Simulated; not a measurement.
# How SrCaCl2F2 (model structure) absorbs and reflects light

Aim: the dielectric function of SrCaCl2F2 (model structure), and the optical constants that follow from it. The cell was made here by substitution or stacking, whether or not such a phase is known. It was built so: 1 of the 2 Sr atoms of the cell replaced by Ca in the P4/nmm structure of SrClF.

Program: an electronic-structure code. Level of theory: DFT, PBE, plane-wave PAW, default files, scalar-relativistic, independent-particle optical response without local fields. Results are calculated unless marked as measured.

## (1) The starting structure

The structure is tetragonal, space group P4mm (No. 99). Conventional cell: a = 4.026 Å, b = 4.026 Å, c = 6.790 Å, α = 90.00°, β = 90.00°, γ = 90.00°. Sr has 4 F at 2.43 Å and 6 Cl at 3.00 to 3.79 Å nearest. Ca has 4 F at 2.43 Å and 5 Cl at 3.00 to 3.04 Å nearest. Cl has 1 Ca at 3.00 Å and 4 Sr at 3.04 Å nearest. Nearest to Cl lie 2 Sr at 3.00 to 3.79 Å and 4 Ca at 3.04 Å. F has 2 Sr at 2.43 Å and 2 Ca at 2.43 Å nearest. 1 of the 2 Sr atoms of the cell replaced by Ca in the P4/nmm structure of SrClF. Farther neighbours and most contacts between anions are not listed.

## (2) Relaxation

Spectra hang on bond lengths, so the cell is first brought to its minimum.

This step: DFT, PBE, plane-wave PAW, default files, scalar-relativistic, relaxation.

Contents of input.yaml:

```yaml
crystal:
  lattice:
    - [4.02624903, 0.0, 0.0]
    - [0.0, 4.02624903, 0.0]
    - [0.0, 0.0, 6.78984903]
  atoms:
    - { symbol: Sr, position: [0.5, 0.0, 0.2015] }
    - { symbol: Ca, position: [0.0, 0.5, 0.7985] }
    - { symbol: Cl, position: [0.0, 0.5, 0.3571] }
    - { symbol: Cl, position: [0.5, 0.0, 0.6429] }
    - { symbol: F, position: [0.5, 0.5, 0.0] }
    - { symbol: F, position: [0.0, 0.0, 0.0] }
kpoints:
  mp_grid: { grid: [6, 6, 4] }
scf:
  occupations: { method: fermi_dirac, width: 0.05 }
hamiltonian:
  xc: pbe
  pseudopotentials: { kind: paw }
output:
  forces: true
  stress: true
relax:
  f_tol: 0.02
  max_steps: 50
  cell: {}
```

Run with:

```
$ dft run input.yaml --threads 2 --pin off --max-ram 5120MiB --backend cpu --events-out ev --progress --plain --runs-dir out
```

Numbers of over 12 decimals in the logs are rounded to 6 here.

Output:

```text
Engine: dft, aarch64-unknown-linux-gnu
Pseudopotentials: kind: paw
Pseudopotential: Sr, paw, valence charge 10, recommended cutoff 420 eV (normal), Sr.paw
Pseudopotential: Ca, paw, valence charge 10, recommended cutoff 420 eV (normal), Ca.paw
Pseudopotential: Cl, paw, valence charge 7, recommended cutoff 420 eV (normal), Cl.paw
Pseudopotential: F, paw, valence charge 7, recommended cutoff 420 eV (normal), F.paw
Functional definition: PBE
  parameter kappa = 0.804
  parameter beta = 0.066725
  exchange = pbe_x(kappa = kappa, mu = beta*pi^2/3)
  correlation = pbe_c(beta = beta)
Crystal: 6 atoms, lattice volume = 110.068 Å³
Basis set: ecut = 420 eV, 2143 PW (Γ), exchange–correlation on 54×54×96 points (8 copies of the dense FFT grid, shifted against one another)
Bands: 30, of which v1, the nominal top of the filled ones, is band 24 counted from 1 (23 counted from 0)
Symmetry: 8 space group operations
Space group: P4mm (ITA 99), of the structure as read, at distance tolerance 4.8e-5 Å
k-points: 30 of 144 (time reversal used)
Non-local potential: Sr, projectors of the file, l = 0: 3, l = 1: 2, l = 2: 2
Non-local potential: Ca, projectors of the file, l = 0: 3, l = 1: 2, l = 2: 2
Non-local potential: Cl, projectors of the file, l = 0: 2, l = 1: 2, l = 2: 2
Non-local potential: F, projectors of the file, l = 0: 2, l = 1: 2, l = 2: 1
PAW form: soft (Blöchl's): semilocal exchange-correlation on the pseudo side does not see the compensation charge
PAW one-centre angular grid: Sr, 110 points (default); XC on 64 Gauss nodes
PAW one-centre angular grid: Ca, 110 points (default); XC on 64 Gauss nodes
PAW one-centre angular grid: Cl, 110 points (default); XC on 64 Gauss nodes
PAW one-centre angular grid: F, 110 points (default); XC on 64 Gauss nodes
Initial density: superposition of atomic densities (neutral atoms: chi_scale 0, normalization atom), corrected by the library's trained network
Initial wavefunctions: pseudopotential atomic-orbital guess
Functional: x = pbe(κ = 0.804, μ = 0.219515), c = pbe(β = 0.066725)
SCF iter   1: F=—  HF=-9150.323955 eV  |F-HF|=—  |Δ(HF+E_count)|=         —  Δρ=8.45e-4  dr2=6.85e-4  ethr=1.77e-3  ⟨swp⟩=8.6  Hψ=4995  notcnv=0
preconditioner: auto → Resta (q_TF=auto, 2.376 Å⁻¹)  ε∞=3.2  [insulator: Δε(μ)=5.701 eV  Ē_g=15.796 eV  σ=0.050 eV  W_gap=1.00  n_scr=20 (ndim 8)  ℏωp=23.5 eV  f_vac=0.000  D(μ)=0.00/eV (n_scr^D=0)  ε∞_Penn≈3.2]
SCF iter   2: F=—  HF=-9150.330208 eV  |F-HF|=—  |Δ(HF+E_count)|=   6.25e-3  Δρ=7.32e-4  dr2=6.63e-4  ethr=1.43e-6  ⟨swp⟩=3.3  Hψ=2530  notcnv=0  defer=5
SCF iter   3: F=—  HF=-9150.330179 eV  |F-HF|=—  |Δ(HF+E_count)|=   2.92e-5  Δρ=3.36e-4  dr2=2.13e-4  ethr=1.38e-6  ⟨swp⟩=2.0  Hψ=1052  notcnv=0  defer=5
SCF iter   4: F=—  HF=-9150.330241 eV  |F-HF|=—  |Δ(HF+E_count)|=   6.19e-5  Δρ=1.53e-4  dr2=1.83e-5  ethr=4.44e-7  ⟨swp⟩=2.0  Hψ=1368  notcnv=0  defer=5
SCF iter   5: F=—  HF=-9150.330224 eV  |F-HF|=—  |Δ(HF+E_count)|=   1.70e-5  Δρ=4.63e-5  dr2=2.05e-6  ethr=3.81e-8  ⟨swp⟩=2.0  Hψ=1521  notcnv=0  defer=6
SCF iter   6: F=—  HF=-9150.330223 eV  |F-HF|=—  |Δ(HF+E_count)|=   1.29e-7  Δρ=1.22e-5  dr2=2.37e-7  ethr=4.28e-9  ⟨swp⟩=2.5  Hψ=1408  notcnv=0  defer=6
SCF iter   7: F=-9150.330223 eV  HF=-9150.330223 eV  |F-HF|=1.66e-8  |Δ(HF+E_count)|=   2.37e-8  Δρ=4.04e-6  dr2=2.47e-8  ethr=2.08e-10  ⟨swp⟩=5.0  Hψ=3399  notcnv=0
SCF 1 converged in 7 iterations: F = -9150.330223 eV  dr2 = 2.47e-8
  greatest PAW one-centre occupation: 0.995 electrons in one spin orbital (limit 2), on the Ca atom at site 1 (counted from 0), in its partial waves of l = 0
relax step   1: F+E_penalty+E_count = -9150.33022342 eV  Δ(F+E_penalty+E_count) = +0.000e0 eV  max|allowed force component| = 5.696e-1 eV/Å  Δτ_max = 0.0000 Å  P = +2.157 GPa  Ω = 110.068 Å³  (7 SCF iters, dr2 threshold 1.00e-7 eV, accepted)
Crystal: 6 atoms, lattice volume = 115.548 Å³
Basis set: ecut = 420 eV, 2271 PW (Γ), exchange–correlation on 54×54×96 points (8 copies of the dense FFT grid, shifted against one another)
Initial density: handed on by an earlier stage of this run
Initial wavefunctions: those handed on with the density
iter 1 solved again at ethr=2.44e-4 eV; its pass at ethr=3.10e-3 eV (dr2=1.17e-1 eV) is discarded
SCF iter   1: F=—  HF=-9150.402719 eV  |F-HF|=—  |Δ(HF+E_count)|=         —  Δρ=1.18e-2  dr2=1.17e-1  ethr=2.44e-4  ⟨swp⟩=1.1  Hψ=5326  notcnv=0
preconditioner: auto → Resta (q_TF=auto, 2.357 Å⁻¹)  ε∞=3.1  [insulator: Δε(μ)=5.774 eV  Ē_g=15.907 eV  σ=0.050 eV  W_gap=1.00  n_scr=20 (ndim 8)  ℏωp=22.9 eV  f_vac=0.005  D(μ)=0.00/eV (n_scr^D=0)  ε∞_Penn≈3.1]
SCF iter   2: F=—  HF=-9150.366825 eV  |F-HF|=—  |Δ(HF+E_count)|=   3.59e-2  Δρ=5.65e-3  dr2=2.34e-2  ethr=2.44e-4  ⟨swp⟩=3.0  Hψ=1509  notcnv=0
SCF iter   3: F=—  HF=-9150.359526 eV  |F-HF|=—  |Δ(HF+E_count)|=   7.30e-3  Δρ=1.32e-3  dr2=1.40e-3  ethr=4.87e-5  ⟨swp⟩=2.2  Hψ=1621  notcnv=0
SCF iter   4: F=—  HF=-9150.359395 eV  |F-HF|=—  |Δ(HF+E_count)|=   1.30e-4  Δρ=7.77e-4  dr2=4.07e-4  ethr=2.91e-6  ⟨swp⟩=2.0  Hψ=1540  notcnv=0
SCF iter   5: F=—  HF=-9150.359419 eV  |F-HF|=—  |Δ(HF+E_count)|=   2.38e-5  Δρ=1.21e-4  dr2=1.60e-5  ethr=8.48e-7  ⟨swp⟩=2.0  Hψ=1449  notcnv=0
SCF iter   6: F=—  HF=-9150.359428 eV  |F-HF|=—  |Δ(HF+E_count)|=   8.45e-6  Δρ=4.06e-5  dr2=1.46e-6  ethr=3.33e-8  ⟨swp⟩=2.0  Hψ=1321  notcnv=0
SCF iter   7: F=-9150.359430 eV  HF=-9150.359429 eV  |F-HF|=6.91e-8  |Δ(HF+E_count)|=   1.96e-6  Δρ=6.36e-6  dr2=5.62e-8  ethr=1.25e-9  ⟨swp⟩=5.0  Hψ=3383  notcnv=0
SCF 2 converged in 7 iterations: F = -9150.359430 eV  dr2 = 5.62e-8
relax step   2: F+E_penalty+E_count = -9150.35942957 eV  Δ(F+E_penalty+E_count) = -2.921e-2 eV  max|allowed force component| = 3.904e-1 eV/Å  Δτ_max = 0.1255 Å  P = -0.737 GPa  Ω = 115.548 Å³  energy of the carried Pulay correction = -7.021e-3 eV  (7 SCF iters, dr2 threshold 6.00e-7 eV, accepted)
Crystal: 6 atoms, lattice volume = 114.079 Å³
Basis set: ecut = 420 eV, 2239 PW (Γ), exchange–correlation on 54×54×96 points (8 copies of the dense FFT grid, shifted against one another)
iter 1 solved again at ethr=4.02e-5 eV; its pass at ethr=3.10e-3 eV (dr2=1.93e-2 eV) is discarded
SCF iter   1: F=—  HF=-9150.411458 eV  |F-HF|=—  |Δ(HF+E_count)|=         —  Δρ=5.23e-3  dr2=2.04e-2  ethr=4.02e-5  ⟨swp⟩=2.0  Hψ=4840  notcnv=0
preconditioner: auto → Resta (q_TF=auto, 2.362 Å⁻¹)  ε∞=3.1  [insulator: Δε(μ)=5.719 eV  Ē_g=15.792 eV  σ=0.050 eV  W_gap=1.00  n_scr=20 (ndim 8)  ℏωp=23.1 eV  f_vac=0.001  D(μ)=0.00/eV (n_scr^D=0)  ε∞_Penn≈3.1]
SCF iter   2: F=—  HF=-9150.405234 eV  |F-HF|=—  |Δ(HF+E_count)|=   6.22e-3  Δρ=2.45e-3  dr2=4.02e-3  ethr=4.02e-5  ⟨swp⟩=2.0  Hψ=1120  notcnv=0
SCF iter   3: F=—  HF=-9150.404042 eV  |F-HF|=—  |Δ(HF+E_count)|=   1.19e-3  Δρ=9.04e-4  dr2=5.68e-4  ethr=8.38e-6  ⟨swp⟩=2.1  Hψ=1486  notcnv=0
SCF iter   4: F=—  HF=-9150.403969 eV  |F-HF|=—  |Δ(HF+E_count)|=   7.36e-5  Δρ=2.73e-4  dr2=4.90e-5  ethr=1.18e-6  ⟨swp⟩=2.0  Hψ=1521  notcnv=0
SCF iter   5: F=—  HF=-9150.403970 eV  |F-HF|=—  |Δ(HF+E_count)|=   9.19e-7  Δρ=4.68e-5  dr2=3.06e-6  ethr=1.02e-7  ⟨swp⟩=2.0  Hψ=1399  notcnv=0
SCF iter   6: F=-9150.403970 eV  HF=-9150.403970 eV  |F-HF|=1.53e-7  |Δ(HF+E_count)|=   2.50e-7  Δρ=1.60e-5  dr2=2.66e-7  ethr=1.25e-9  ⟨swp⟩=5.0  Hψ=3504  notcnv=0
SCF 3 converged in 6 iterations: F = -9150.403970 eV  dr2 = 2.66e-7
relax step   3: F+E_penalty+E_count = -9150.40397013 eV  Δ(F+E_penalty+E_count) = -4.454e-2 eV  max|allowed force component| = 9.981e-2 eV/Å  Δτ_max = 0.0653 Å  P = -0.144 GPa  Ω = 114.079 Å³  energy of the carried Pulay correction = -5.173e-3 eV  (6 SCF iters, dr2 threshold 6.00e-7 eV, accepted)
[...]
relax step   4: F+E_penalty+E_count = -9150.40932680 eV  Δ(F+E_penalty+E_count) = -5.357e-3 eV  max|allowed force component| = 5.570e-2 eV/Å  Δτ_max = 0.0309 Å  P = -0.035 GPa  Ω = 114.055 Å³  energy of the carried Pulay correction = -5.142e-3 eV  (5 SCF iters, dr2 threshold 6.00e-7 eV, accepted)
[...]
relax step   5: F+E_penalty+E_count = -9150.40990815 eV  Δ(F+E_penalty+E_count) = -5.814e-4 eV  max|allowed force component| = 4.656e-2 eV/Å  Δτ_max = 0.0133 Å  P = +0.039 GPa  Ω = 113.871 Å³  energy of the carried Pulay correction = -4.909e-3 eV  (6 SCF iters, dr2 threshold 1.94e-7 eV, accepted)
[...]
relax step   6: F+E_penalty+E_count = -9150.40993412 eV  Δ(F+E_penalty+E_count) = -2.597e-5 eV  max|allowed force component| = 3.935e-3 eV/Å  Δτ_max = 0.0052 Å  P = -0.004 GPa  Ω = 114.035 Å³  energy of the carried Pulay correction = -5.117e-3 eV  (5 SCF iters, dr2 threshold 1.36e-7 eV, accepted)
[...]
relax step   7: F+E_penalty+E_count = -9150.41708601 eV  Δ(F+E_penalty+E_count) = -7.152e-3 eV  max|allowed force component| = 3.779e-3 eV/Å  Δτ_max = 0.0000 Å  P = +0.123 GPa  Ω = 114.035 Å³  stress off target by 2.03e-1 GPa  SCF on the basis re-selected at this cell (its energy is not comparable with the rows above)  (6 SCF iters)
[...]
relax step   8: F+E_penalty+E_count = -9150.41684573 eV  Δ(F+E_penalty+E_count) = +2.403e-4 eV  max|allowed force component| = 7.602e-3 eV/Å  Δτ_max = 0.0035 Å  P = -0.020 GPa  Ω = 114.376 Å³  energy of the carried Pulay correction = -4.408e-4 eV  (5 SCF iters, dr2 threshold 1.03e-7 eV, accepted)
[...]
relax step   9: F+E_penalty+E_count = -9150.41688674 eV  Δ(F+E_penalty+E_count) = -4.101e-5 eV  max|allowed force component| = 3.492e-3 eV/Å  Δτ_max = 0.0007 Å  P = -0.009 GPa  Ω = 114.371 Å³  energy of the carried Pulay correction = -4.358e-4 eV  (7 SCF iters, accepted)
iter 1 solved again at ethr=1.61e-6 eV; its pass at ethr=3.10e-3 eV (dr2=7.75e-4 eV) is discarded
SCF iter   1: F=—  HF=-9150.417338 eV  |F-HF|=—  |Δ(HF+E_count)|=         —  Δρ=2.33e-5  dr2=7.46e-8  ethr=1.61e-6  ⟨swp⟩=3.1  Hψ=7502  notcnv=0
eigensolver tolerance schedule: the retry pair's looser diagonalisation over-reported the residual by 10381.09 of it (diagonalisation noise at an unbounded share of the residual, at the tolerance the schedule requests for it); recorded, not acted on — ethr = c·dr2/N_el stays at c = 1.0e-1
preconditioner: auto → Resta (q_TF=auto, 2.361 Å⁻¹)  ε∞=3.1  [insulator: Δε(μ)=5.748 eV  Ē_g=15.834 eV  σ=0.050 eV  W_gap=1.00  n_scr=20 (ndim 8)  ℏωp=23.0 eV  f_vac=0.002  D(μ)=0.00/eV (n_scr^D=0)  ε∞_Penn≈3.1]
SCF iter   2: F=—  HF=-9150.417292 eV  |F-HF|=—  |Δ(HF+E_count)|=   4.69e-5  Δρ=1.12e-5  dr2=1.74e-8  ethr=1.55e-10  ⟨swp⟩=4.3  Hψ=2642  notcnv=0
SCF iter   3: F=—  HF=-9150.417292 eV  |F-HF|=—  |Δ(HF+E_count)|=   6.59e-7  Δρ=3.34e-6  dr2=2.78e-9  ethr=3.62e-11  ⟨swp⟩=2.0  Hψ=1560  notcnv=0
SCF iter   4: F=—  HF=-9150.417292 eV  |F-HF|=—  |Δ(HF+E_count)|=   5.52e-8  Δρ=1.14e-6  dr2=4.96e-10  ethr=5.78e-12  ⟨swp⟩=2.0  Hψ=1540  notcnv=0
SCF iter   5: F=-9150.417292 eV  HF=-9150.417292 eV  |F-HF|=2.36e-11  |Δ(HF+E_count)|=   1.88e-9  Δρ=2.65e-7  dr2=4.92e-11  ethr=1.00e-12  ⟨swp⟩=4.0  Hψ=4014  notcnv=0
SCF 10 converged in 5 iterations: F = -9150.417292 eV  dr2 = 4.92e-11
relax step  10: F+E_penalty+E_count = -9150.41729226 eV  Δ(F+E_penalty+E_count) = -4.055e-4 eV  max|allowed force component| = 3.463e-3 eV/Å  Δτ_max = 0.0000 Å  P = -0.005 GPa  Ω = 114.371 Å³  stress off target by 2.10e-2 GPa  SCF on the basis re-selected at this cell (its energy is not comparable with the rows above)  (5 SCF iters)
basis re-selected at this cell: Δ(F+E_penalty+E_count) = -4.055e-4 eV, ΔP = +0.003 GPa vs the last step (what re-selecting the basis moved, of the pressure what is left beyond the Pulay correction that the steps carried, after the strain that the cell walked since its last selection, with what the two solves' SCF thresholds leave and, on support functions, any second-order correction that the steps lacked; it is no m [...]
SCF converged after 5 iterations
Free energy (F): -9150.417292 eV
Harris-Foulkes:  -9150.417292 eV  (|F-HF|=2.36e-11)
Internal energy: -9150.417292 eV  (E = F + TS)
E sigma→0 (E₀):  -9150.417292 eV
Fermi energy:    7.321368 eV
--- Per-component energies (eV) ---
  E_band       = -304.650653
  E_kinetic    = 1260.858898
  E_local      = -3221.388070  (includes V_loc(G=0)·N_el)
  E_nonlocal   = 468.813587
  E_hartree    = 1102.175832
  E_xc         = -687.796853
  E_vxc        = -786.233477  (∫ρ·V_xc dr)
  E_paw        = -5272.618812  (= ΣΔE_a)
  E_vpaw       = -231.057821  (= ΣTr[D̂ρ^β])
  E_aug_tail   = 0.004334  (compensation charges beyond the density's cutoff)
  E_ewald      = -2800.466207
  E_smearing   = -0.000000  (= −TS)
  E_closure    = -0.000000  (closes the sum)
  Σ components = -9150.417292   (vs F -9150.417292, Δ=0.00e0)
--- Forces (eV/Å), atoms counted from 1 ---
  atom   1  Sr     0.00000000     0.00000000    -0.00335874
  atom   2  Ca    -0.00000000    -0.00000000    -0.00346209
  atom   3  Cl    -0.00000000    -0.00000000    -0.00047475
  atom   4  Cl     0.00000000     0.00000000     0.00194612
  atom   5  F      0.00000000    -0.00000000     0.00267614
  atom   6  F     -0.00000000     0.00000000     0.00267614
  max |Σ_I F_I| component: 2.80e-6 eV/Å
--- Stress (GPa, compression-positive) ---
       -0.018689       0.000000       0.000000
        0.000000      -0.018689       0.000000
        0.000000       0.000000       0.020978
  P = ⅓ Tr σ = -0.0055 GPa (-0.055 kbar)
--- Relaxed structure (8 steps of the walk, 8 accepted, 2 SCFs on fresh bases) ---
  F+E_penalty+E_count = -9150.41729226 eV   max|allowed force component| = 3.463e-3 eV/Å   (the final SCF, on the basis selected at the relaxed cell)
  cell:  # Å, volume = 114.3713 Å³
    - [4.044520, 0, 0]
    - [0, 4.044520, 0.0]
    - [0, 0.0, 6.991703]
  atoms:
    - { symbol: Sr, position: [0.5, 0, 0.202811] }
    - { symbol: Ca, position: [0, 0.5, 0.809286] }
    - { symbol: Cl, position: [0, 0.5, 0.359871] }
    - { symbol: Cl, position: [0.5, 0, 0.647142] }
    - { symbol: F, position: [0.5, 0.5, -0.0095545] }
    - { symbol: F, position: [0, 0.0, -0.0095545] }
```

Elapsed: 44 s, on 2 threads of Arm Neoverse V1, shared host; peak memory 0.39 GiB.

Relaxation path:

| step | energy less that of the first step (eV) | largest force component (eV/Å) | pressure (GPa) | volume (Å³) |
| --- | --- | --- | --- | --- |
| 1 | 0.0000 | 0.5696 | 2.16 | 110.07 |
| 2 | -0.0292 | 0.3904 | -0.74 | 115.55 |
| 3 | -0.0737 | 0.0998 | -0.14 | 114.08 |
| 4 | -0.0791 | 0.0557 | -0.03 | 114.05 |
| 5 | -0.0797 | 0.0466 | 0.04 | 113.87 |
| 6 | -0.0797 | 0.0039 | 0.00 | 114.04 |
| 7* | -0.0869 | 0.0038 | 0.12 | 114.04 |
| 8 | -0.0866 | 0.0076 | -0.02 | 114.38 |
| 9 | -0.0867 | 0.0035 | -0.01 | 114.37 |
| 10* | -0.0871 | 0.0035 | -0.01 | 114.37 |

Relaxation steps marked * repeat the geometry before them on a plane-wave basis chosen anew for their cell, so energy and pressure can jump there.

The run keeps the 8 symmetry operations that it works with, so distortions that break them were not tested.

| conventional cell, symmetrised | before | after | change |
| --- | --- | --- | --- |
| a (Å) | 4.026 | 4.045 | +0.5 % |
| b (Å) | 4.026 | 4.045 | +0.5 % |
| c (Å) | 6.790 | 6.992 | +3.0 % |
| volume (Å³/atom) | 18.34 | 19.06 | +3.9 % |

The atoms that moved most (Å, as changes of fractional coordinates times the final cell):

| atom | dx | dy | dz | length |
| --- | --- | --- | --- | --- |
| Ca2 | 0.000 | 0.000 | 0.075 | 0.075 |
| F5 | 0.000 | 0.000 | -0.067 | 0.067 |
| F6 | 0.000 | 0.000 | -0.067 | 0.067 |
| Cl4 | 0.000 | 0.000 | 0.030 | 0.030 |
| Cl3 | 0.000 | 0.000 | 0.019 | 0.019 |
| Sr1 | 0.000 | 0.000 | 0.009 | 0.009 |

The relaxed structure:

```xyz
6
Lattice="4.0445 0.0000 0.0000 0.0000 4.0445 0.0000 0.0000 0.0000 6.9917" Properties=species:S:1:pos:R:3 pbc="T T T"
Sr    2.0223    0.0000    1.4180
Ca    0.0000    2.0223    5.6583
Cl    0.0000    2.0223    2.5161
Cl    2.0223    0.0000    4.5246
F     2.0223    2.0223   -0.0668
F     0.0000    0.0000   -0.0668
```

The relaxation ends with a largest force component of 0.0035 eV/Å and a pressure of -0.01 GPa.

(Part 1 of 3 ends here.)

[Logs are printed without paths, hosts, clocks, repeated set-up lines and the standing remarks that a program may print on its own settings, such as how far it seeks lower states.]

[Hosts, paths, dates, database ids (printed as entryN), source tags and the programs' standing remarks are cut or masked in the printed files.]
